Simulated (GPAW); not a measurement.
# Quasiparticle gap of GeSe (Pnma) in GPAW, part 2 of 2

How does a plane-wave GW calculation on GeSe (Pnma) run from the first input to the gap?

GPAW 26.7.0; PBE and many-body steps on it, plane waves. Known limits of the many-body steps: not at the basis limit; no spin-orbit coupling; coarse k mesh.

So far. Step 3 (Bands along the symmetry lines): The gap is 0.636 eV, +0.011 eV from the run before at this level. Step 4 (Empty states on the mesh, 2×4×4 mesh, 154 bands): On this mesh the gap is 0.720 eV. The earlier step found 0.625 eV, so this mesh misses an edge.

The database entry behind the starting cell differs from later determinations by our own check (about 0.3 % short), so it need not match the best structure at ambient conditions.

### 5. Screening and self-energy, 2×4×4 mesh, 144 bands, screening to 50 eV

G0W0 replaces the xc potential by the self-energy, built once from these orbitals. Only a window of levels is corrected, while the sums run over the empty bands that the input names.

This step: G0W0 on PBE, plane waves, PAW.

run.py

```python
import json
import numpy as np
from gpaw.mpi import world
from gpaw.response.g0w0 import G0W0

gw = G0W0('full.gpw',
    filename='gw',
    kpts=[0],
    bands=(18, 22),
    ecut=50,
    nbands=144,
    integrate_gamma='WS',
    ppa=True)
gw.calculate()
res = {mode: {k: v for k, v in r.items() if k != 'sigma_eskwn'}
       for mode, r in gw.all_results.items()}

if world.rank == 0:
    with open('result.json', 'w') as f:
        json.dump(res, f, default=lambda x: x.tolist())
```

Started as:

```bash
$ mpirun -n 4 gpaw python run.py
```

Numbers of over 12 decimals in the logs are rounded to 6 here.

The log of the run:

```text
Using integrator: PointIntegrator
FrequencyGridDescriptor(from 0.000+0.000j to 0.000+27.211j eV, 2 points)
Nonperiodic BCs:  [False False False]
Using integrator: PointIntegrator
FrequencyGridDescriptor(from 0.000+0.000j to 0.000+27.211j eV, 2 points)
Nonperiodic BCs:  [False False False]
  ___  _ _ _
 |   || | | |
 | | || | | |
 |__ ||_____|
 |___|

BZ k-points: Symmetries present (total): 2

  [... matrices ...]
32 k-points: 2 x 4 x 4 Monkhorst-Pack grid + [1/4,1/8,1/8]
20 k-points in the irreducible part of the Brillouin zone
       k-points in crystal coordinates                weights
   0:     0.00000000    0.00000000    0.00000000          1/32
   1:     0.00000000    0.00000000    0.25000000          2/32
   2:     0.00000000    0.00000000    0.50000000          1/32
   3:     0.00000000    0.25000000   -0.25000000          2/32
   4:     0.00000000    0.25000000    0.00000000          2/32
   5:     0.00000000    0.25000000    0.25000000          2/32
   6:     0.00000000    0.25000000    0.50000000          2/32
   7:     0.00000000    0.50000000    0.00000000          1/32
   8:     0.00000000    0.50000000    0.25000000          2/32
   9:     0.00000000    0.50000000    0.50000000          1/32
          ...
  19:     0.50000000    0.50000000    0.50000000          1/32

Distributing spins, k-points and bands (1 x 1 x 4) over 4 processes
Number of blocks: 1

Quasi particle states:
k-points (IBZ indices): [0]
Band range: (18, 22)
  [... matrices ...]
Computational parameters:
Plane wave cut-off: 50 eV
Number of bands: 144
Coulomb cutoff: None
Broadening: 0.1 eV

fxc modes: GW
Kernel: RPA
Using Godby-Needs plasmon-pole approximation:
  Fitting energy: i*E0, E0 = 1.000 Hartree
Summing all q:

Calculating screened Coulomb potential
No Coulomb truncation
FrequencyGridDescriptor(from 0.000+0.000j to 0.000+27.211j eV, 2 points)
Removing empty qpoint cache files...

Calculating chi0 body with:
    Ground state adapter containing:
    Number of spins: 1
    Number of kpoints: 32
    Number of irreducible kpoints: 20
    Number of completely occupied states: 20
    Number of partially occupied states: 20
    Occupied states memory: 7.91015625 M / cpu

    Linear response parametrization:
    q_c: [0.0, 0.0, 0.0]
    Number of frequency points: 2
    Planewave cutoff: 50.0
    Number of bands: 144
    Number of planewaves: 141
    Broadening (eta): 1e-06
    comm.size: 4
    kncomm.size: 4
    blockcomm.size: 1

    Memory estimate of potentially large arrays:
        chi0_wGG: 0.606720 M / cpu
Integrating chi0 body.

Symmetries of q_c:
    Direct symmetries (Uq -> q): 2
    Indirect symmetries (TUq -> q): 0
In total 2 allowed symmetries.

  [... matrices ...]
20 groups of equivalent kpoints. 37.5% reduction.

Integral kind: response function
Integrating chi0 head and wings.

Symmetries of q_c:
    Direct symmetries (Uq -> q): 2
    Indirect symmetries (TUq -> q): 0
In total 2 allowed symmetries.

  [... matrices ...]
20 groups of equivalent kpoints. 37.5% reduction.

Integral kind: response function wings

Calculating chi0 body with:
    Ground state adapter containing:
    Number of spins: 1
    Number of kpoints: 32
    Number of irreducible kpoints: 20
    Number of completely occupied states: 20
    Number of partially occupied states: 20
    Occupied states memory: 7.91015625 M / cpu

    Linear response parametrization:
[... the further q-points ...]

Results:
f:      Occupation numbers
eps:     KS-eigenvalues [eV]
vxc:     KS vxc [eV]
exx:     Exact exchange [eV]
sigma:   Self-energies [eV]
dsigma:  Self-energy derivatives
Z:       Renormalization factors
qp:      QP-energies [eV]

k-point 0 (0): (0.000, 0.000, 0.000)                GW
band       f     eps     vxc     exx   sigma  dsigma       Z      qp
                                                                   GW
  18   1.000   5.306 -14.302 -16.187   1.933  -0.283   0.779   5.344
  19   1.000   6.042 -15.063 -16.396   1.564  -0.276   0.784   6.223
  20   0.000   6.763 -12.058  -8.660  -2.911  -0.259   0.794   7.149
  21   0.000   8.770 -11.814  -7.857  -3.515  -0.262   0.792   9.120
```

Run time: 2.8 min. Hardware: 4 MPI ranks of Arm Neoverse V1, shared host; peak memory 1.6 GiB; 11 min of CPU time.

This step gave:

```
G0W0 gap on the points computed              : 0.9264 eV
least direct G0W0 gap on the computed points : 0.9264 eV
Z at the valence top                         : 0.7836
Z at the conduction bottom                   : 0.7943
starting gap on the mesh                     : 0.7203 eV
k of the valence top                         : 0, 0, 0
k of the conduction bottom                   : 0, 0, 0
```

The gap on the mesh goes from 0.72 eV to 0.93 eV, a correction of +0.21 eV. The start differs from the 0.63 eV found before because the two sample other k points.

Limits: finite bands, cutoff and mesh; no spin-orbit coupling; coarse k mesh. v1 is the top filled band, c1 the lowest empty one. Levels before and after the correction, in eV, zero at the valence-band top of each column:

```
           conduction bottom  valence top
Kohn-Sham               0.72         0.00
     G0W0               0.93         0.00
```

```
           level  energy (eV)
Kohn-Sham   Γ v2       -0.736
Kohn-Sham   Γ v1        0.000
Kohn-Sham   Γ c1        0.720
Kohn-Sham   Γ c2        2.727
     G0W0   Γ v2       -0.879
     G0W0   Γ v1        0.000
     G0W0   Γ c1        0.926
     G0W0   Γ c2        2.898
```

### 6. Where the time went

Times are wall times on 4 MPI ranks of Arm Neoverse V1, shared host, good to a factor of about two.

```
                          step     time  share  memory (GiB)
                  ground state     29 s    8 %          0.84
bands along the symmetry lines     50 s   14 %           1.1
      empty states on the mesh  1.9 min   32 %           1.1
     screening and self-energy  2.8 min   46 %           1.6
```

### 7. What came out

- PBE gap: 0.63 eV, indirect
- G0W0 gap on the mesh: 0.93 eV
- G0W0 gap over the zone (rigid shift): 0.83 eV
- GW settings: 2×4×4 mesh, 144 bands, screening to 50 eV, Godby-Needs plasmon pole
- known limits: not at the basis limit; no spin-orbit coupling; coarse k mesh

In words: G0W0 moves the gap on the mesh from 0.72 eV to 0.93 eV (+0.21 eV), with Z of 0.78 and 0.79 at the edges. The mesh misses the band edges by 0.09 eV in all; a rigid shift gives 0.83 eV for the zone. Only 1 of the mesh's irreducible points was corrected, so a valley elsewhere could overtake. Bands and cutoff are finite, so the gap is not at the basis limit. The miss can reach some tenths of an eV and take either sign; the mesh is an error of its own. These stock PAW sets were not made for GW; the filled d or f shell of Ge and Se lies in the frozen core, which bears on start and correction. In the G0W0 run levels were corrected at 1 k point alone, so a gap called «on the mesh» is the least over those, and an edge elsewhere would be missed. A denser mesh or path gives a starting gap of 0.63 eV: the GW mesh misses a band edge, so its gaps are not the fundamental one. The 2×4×4 mesh is coarse for this cell, which bears on the long-range parts of exchange and screening. The many-body steps are scalar-relativistic: spin-orbit coupling is not in them.

[Paths, hosts, dates, memory and timing lines, banners, echoed tables and standing remarks are left out of the program output.]

[Logs are printed without paths, hosts, clocks, repeated set-up lines and the standing remarks that a program may print on its own settings, such as how far it seeks lower states.]

[Runs of the session that timed out or met a known fault of the program may be left out.]

[Hosts, paths, dates, database ids (printed as entryN), source tags and the programs' standing remarks are cut or masked in the printed files.]
